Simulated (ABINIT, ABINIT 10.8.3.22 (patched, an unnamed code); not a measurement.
## CsH (Pm-3m): G0W0 with ABINIT, start to end

Wanted: ground state, empty states, screening and self-energy for CsH (Pm-3m).

Main program and level: ABINIT 10.8.3.22 (patched build); LDA and many-body steps on it, plane waves.

### 1. The structure

Symmetry: Pm-3m, No. 221, cubic system. Conventional cell: a = 3.818 Å, b = 3.818 Å, c = 3.818 Å, α = 90.00°, β = 90.00°, γ = 90.00°. Cs has 8 H at 3.31 Å nearest. Nearest to H lie 8 Cs at 3.31 Å. Farther neighbours are not listed.

Coordinates:

```cif
data_structure
_symmetry_space_group_name_H-M 'Pm-3m'
_symmetry_Int_Tables_number 221
_cell_length_a 3.8184
_cell_length_b 3.8184
_cell_length_c 3.8184
_cell_angle_alpha 90.000
_cell_angle_beta 90.000
_cell_angle_gamma 90.000
_cell_volume 55.67
loop_
_atom_site_label
_atom_site_type_symbol
_atom_site_symmetry_multiplicity
_atom_site_Wyckoff_symbol
_atom_site_fract_x
_atom_site_fract_y
_atom_site_fract_z
_atom_site_occupancy
Cs1 Cs 1 a 0.00000 0.00000 0.00000 1
H1 H 1 b 0.50000 0.50000 0.50000 1
```

The cell and positions are those that the Materials Project relaxed with its own functionals (PBE, PBE+U or r2SCAN), kept fixed. Spin-orbit coupling is left out unless a step names it.

### 2. Ground state

This step: ABINIT 10.8.3.22 (patched build); DFT, LDA, plane waves, norm-conserving pseudopotentials.

The ground-state density comes first.

run.abi

```
acell 3*1.0 Angstrom
rprim 
  3.818408540000 0.000000000000 0.000000000000
  0.000000000000 3.818408540000 0.000000000000
  0.000000000000 0.000000000000 3.818408540000
ntypat 2
znucl 55 1
natom 2
typat 1 2
xred 
  0.000000000000 0.000000000000 0.000000000000
  0.500000000000 0.500000000000 0.500000000000
pp_dirpath "pseudos"
pseudos "Cs.upf, H.upf"
ecut 31
ngkpt 6 6 6
nshiftk 1
shiftk 0 0 0
kptopt 1
chksymbreak 0
nband 10
occopt 1
tolvrs 1e-10
nstep 60
prtwf 0
optforces 0
optstress 0
indata_prefix "in"
outdata_prefix "out"
tmpdata_prefix "tmp"
```

Command:

```bash
$ abinit run.abi > log
```

Numbers of over 12 decimals in the logs are rounded to 6 here.

Output:

```text
.Version 10.8.3.22 of ABINIT. v10.8.2 released Aug 2026.

 Symmetries : space group Pm -3 m (#221); Bravais cP (primitive cubic)
================================================================================
 Values of the parameters that define the memory need of the present run
     intxc =       0    ionmov =       0      iscf =       7    lmnmax =       8
     lnmax =       8     mgfft =      40  mpssoang =       4    mqgrid =    3001
     natom =       2  nloc_mem =       1    nspden =       1   nspinor =       1
    nsppol =       1      nsym =      48    n1xccc =    2501    ntypat =       2
    occopt =       1   xclevel =       1
-    mband =          10        mffmem =           1         mkmem =          20
       mpw =        3124          nfft =       64000          nkpt =          20
================================================================================
  Rough estimation (10% accuracy) of disk space for files :
================================================================================

--------------------------------------------------------------------------------
------------- Echo of variables that govern the present computation ------------
--------------------------------------------------------------------------------
 -outvars: echo values of preprocessed input variables --------
            acell      1.8897261259E+00  1.8897261259E+00  1.8897261259E+00 Bohr

      chksymbreak           0
             ecut      3.10000000E+01 Hartree
-          fftalg         112

              ixc       -1012
              kpt      0.00000000E+00  0.00000000E+00  0.00000000E+00
                       1.66666667E-01  0.00000000E+00  0.00000000E+00
                       3.33333333E-01  0.00000000E+00  0.00000000E+00
                       5.00000000E-01  0.00000000E+00  0.00000000E+00
                       1.66666667E-01  1.66666667E-01  0.00000000E+00
                       3.33333333E-01  1.66666667E-01  0.00000000E+00
                       5.00000000E-01  1.66666667E-01  0.00000000E+00
                       3.33333333E-01  3.33333333E-01  0.00000000E+00
                       5.00000000E-01  3.33333333E-01  0.00000000E+00
   [... 9 further rows ...]
                       5.00000000E-01  5.00000000E-01  3.33333333E-01
                       5.00000000E-01  5.00000000E-01  5.00000000E-01
         kptrlatt        6    0    0      0    6    0      0    0    6
          kptrlen      4.32944783E+01
P           mkmem          20
            natom           2
            nband          10
            ngfft          40      40      40
             nkpt          20
            nstep          60
             nsym          48
           ntypat           2
              occ      2.000000  2.000000  2.000000  2.000000  2.000000  0.000000
                       0.000000  0.000000  0.000000  0.000000
        optforces           0
        optstress           0
            prtwf           0
            rprim      3.8184085400E+00  0.0000000000E+00  0.0000000000E+00
[...]
spgroup         221

           tolvrs      1.00000000E-10

             xred      0.0000000000E+00  0.0000000000E+00  0.0000000000E+00
[...]
znucl       55.00000    1.00000

================================================================================

 chkinp: Checking input parameters for consistency.

================================================================================
== DATASET  1 ==================================================================
-   mpi_nproc: 1, omp_nthreads: -1 (-1 if OMP is not activated)

--- !DatasetInfo
iteration_state: {dtset: 1, }
dimensions: {natom: 2, nkpt: 20, mband: 10, nsppol: 1, nspinor: 1, nspden: 1, mpw: 3124, }
cutoff_energies: {ecut:  31.0, pawecutdg:  -1.0, }
electrons: {nelect:   1.00000000E+01, charge:   0.00000000E+00, occopt:   1.00000000E+00, tsmear:   1.00000000E-02, }

 Real(R)+Recip(G) space primitive vectors, cartesian coordinates (Bohr,Bohr^-1):
 R(1)=  7.2157464  0.0000000  0.0000000  G(1)=  0.1385858  0.0000000  0.0000000
 R(2)=  0.0000000  7.2157464  0.0000000  G(2)=  0.0000000  0.1385858  0.0000000
 R(3)=  0.0000000  0.0000000  7.2157464  G(3)=  0.0000000  0.0000000  0.1385858
 Unit cell volume ucvol=  3.7570224E+02 bohr^3
 Angles (23,13,12)=  9.00000000E+01  9.00000000E+01  9.00000000E+01 degrees

 getcut: wavevector=  0.0000  0.0000  0.0000  ngfft=  40  40  40
         ecut(hartree)=     31.000   => boxcut(ratio)=   2.21173

 getcut : COMMENT -
  Note that boxcut > 2.2 ; recall that boxcut=Gcut(box)/Gcut(sphere) = 2
  is sufficient for exact treatment of convolution.
  Such a large boxcut is a waste : you could raise ecut
  e.g. ecut=   37.911173 Hartrees makes boxcut=2

--- Pseudopotential description ------------------------------------------------
- Cs Generated using ONCVPSP code by D. R. Hamann
- 55.00000   9.00000  201201                  znucl, zion, pspdat
12 -1012 3 -1 2328                            pspcod,pspxc,lmax,lloc,mmax
     nproj     2     2     2     2
  pspatm : epsatm=   21.68725381
         --- l  ekb(1:nproj) -->
[...]
pspatm: atomic psp has been read  and splines computed

- H Generated using ONCVPSP code by D. R. Hamann
-  1.00000   1.00000  180309                  znucl, zion, pspdat
12 -1012 1 -1 1180                            pspcod,pspxc,lmax,lloc,mmax
     nproj     2     1     0     0
  pspatm : epsatm=    0.35439867
         --- l  ekb(1:nproj) -->
             0   -1.665338   -0.519510
             1   -0.275071
 pspatm: atomic psp has been read  and splines computed

   2.20416525E+02                                ecore*ucvol(ha*bohr**3)
--------------------------------------------------------------------------------

_setup2: Arith. and geom. avg. npw (full set) are    3096.431    3096.400

================================================================================

--- !BeginCycle
iteration_state: {dtset: 1, }
solver: {iscf: 7, nstep: 60, nline: 4, wfoptalg: 0, }
tolerances: {tolvrs: 1.00E-10, }

     iter   Etot(hartree)      deltaE(h)  residm     vres2
 ETOT  1  -23.997470514663    -2.400E+01 2.145E-02 1.848E+02
 ETOT  2  -24.027199240022    -2.973E-02 3.040E-03 1.025E+00
 ETOT  3  -24.027444452491    -2.452E-04 5.630E-04 6.028E-01
 ETOT  4  -24.027489779309    -4.533E-05 1.928E-04 1.178E-03
 ETOT  5  -24.027490015139    -2.358E-07 4.084E-04 2.575E-05
 ETOT  6  -24.027490025628    -1.049E-08 2.154E-04 1.484E-06
 ETOT  7  -24.027490026184    -5.563E-10 2.925E-04 1.007E-07
 ETOT  8  -24.027490026223    -3.840E-11 1.161E-04 2.986E-09
 ETOT  9  -24.027490026224    -1.577E-12 1.598E-04 1.404E-11

 At SCF step    9       vres2   =  1.40E-11 < tolvrs=  1.00E-10 =>converged.

--- !ResultsGS
iteration_state: {dtset: 1, }
comment   : Summary of ground state results
lattice_vectors:
- [  7.2157464,   0.0000000,   0.0000000, ]
- [  0.0000000,   7.2157464,   0.0000000, ]
- [  0.0000000,   0.0000000,   7.2157464, ]
lattice_lengths: [   7.21575,    7.21575,    7.21575, ]
lattice_angles: [ 90.000,  90.000,  90.000, ] # degrees, (23, 13, 12)
lattice_volume:   3.7570224E+02
convergence: {deltae: -1.577E-12, res2:  1.404E-11, residm:  1.598E-04, diffor:  0.000E+00, }
etotal    :  -2.40274900E+01
entropy   :   0.00000000E+00
fermie    :   9.74770386E-02
cartesian_stress_tensor: null
pressure_GPa: null
xred      :
- [  0.0000E+00,   0.0000E+00,   0.0000E+00, Cs]
- [  5.0000E-01,   5.0000E-01,   5.0000E-01,  H]
cartesian_forces: null
force_length_stats: {min: null, max: null, mean: null, }

 Integrated electronic density in atomic spheres:
 ------------------------------------------------
 Atom  Sphere_radius  Integrated_density
    1        2.00000          4.47155990
    2        2.00000          1.06597670
================================================================================

 ----iterations are completed or convergence reached----

 Mean square residual over all n,k,spin=   11.098E-07; max=  15.977E-05
 reduced coordinates (array xred) for    2 atoms
       0.000000000000      0.000000000000      0.000000000000
       0.500000000000      0.500000000000      0.500000000000
 rms dE/dt=  0.0000E+00; max dE/dt=  0.0000E+00; dE/dt below (all hartree)
    1       0.000000000000      0.000000000000      0.000000000000
    2       0.000000000000      0.000000000000      0.000000000000

 cartesian coordinates (angstrom) at end:
    1      0.000000     0.000000     0.000000
    2      1.909204     1.909204     1.909204
 length scales=  1.889726125908  1.889726125908  1.889726125908 bohr
              =  1.000000000000  1.000000000000  1.000000000000 angstroms
 prteigrs : about to open file out_EIG
 Fermi (or HOMO) energy (hartree) =   0.09748   Average Vxc (hartree)=  -0.30894
 Eigenvalues (hartree) for nkpt=  20  k points:
 kpt#   1, nband= 10, wtk=  0.00463, kpt=  0.0000  0.0000  0.0000 (reduced coord)
  -0.70814   -0.19339   -0.19339   -0.19339    0.01979    0.21163    0.21163    0.35371
   0.44236    0.44286
 prteigrs : prtvol=0 or 1, do not print more k-points.

--- !EnergyTerms
iteration_state     : {dtset: 1, }
comment             : Components of total free energy in Hartree
kinetic             :  5.64818551155289E+00
hartree             :  2.82510975350182E+00
xc                  : -7.19556179025091E+00
Ewald energy        : -1.71218074924922E+01
psp_core            :  5.86678767244908E-01
local_psp           : -1.20726242277956E+01
non_local_psp       :  3.30252945201488E+00
total_energy        : -2.40274900262242E+01
total_energy_eV     : -6.53821311625044E+02
band_energy         : -2.55694101041252E+00

== END DATASET(S) ==============================================================
================================================================================

 -outvars: echo values of variables after computation  --------
           etotal     -2.4027490026E+01
            nband          10
             nkpt          20
          spgroup         221
 [... the other variables as echoed above ...]

 Calculation completed.
```

Run time: 15 s. Hardware: 1 MPI rank of Arm Neoverse V2, shared host; peak memory 0.07 GiB.

This step gave:

```yaml
total_energy: -653.8213 eV
gap: 2.297 eV
k_of_the_valence_top: 0.5, 0.5, 0.5
k_of_the_conduction_bottom: 0.5, 0, 0
least_direct_gap: 2.488 eV
```

The gap is indirect, with the least direct gap 0.19 eV higher.

[end of part 1 of 3]

[Paths, hosts, dates, memory and timing lines, banners, echoed tables and standing remarks are left out of the program output.]

[Logs are printed without paths, hosts, clocks, repeated set-up lines and the standing remarks that a program may print on its own settings, such as how far it seeks lower states.]

[Runs of the session that timed out or met a known fault of the program may be left out.]

[Hosts, paths, dates, database ids (printed as entryN), source tags and the programs' standing remarks are cut or masked in the printed files.]

[G0W0 gaps are taken among the corrected bands and points alone; a level outside them can change the order at an edge.]

[Where the unnamed code stands beside ABINIT at settings called matched, ABINIT's density can come from a denser mesh and the files from another edition; pairs whose starting gaps differed by over 0.03 eV were left out, so agreement reads better than it is.]
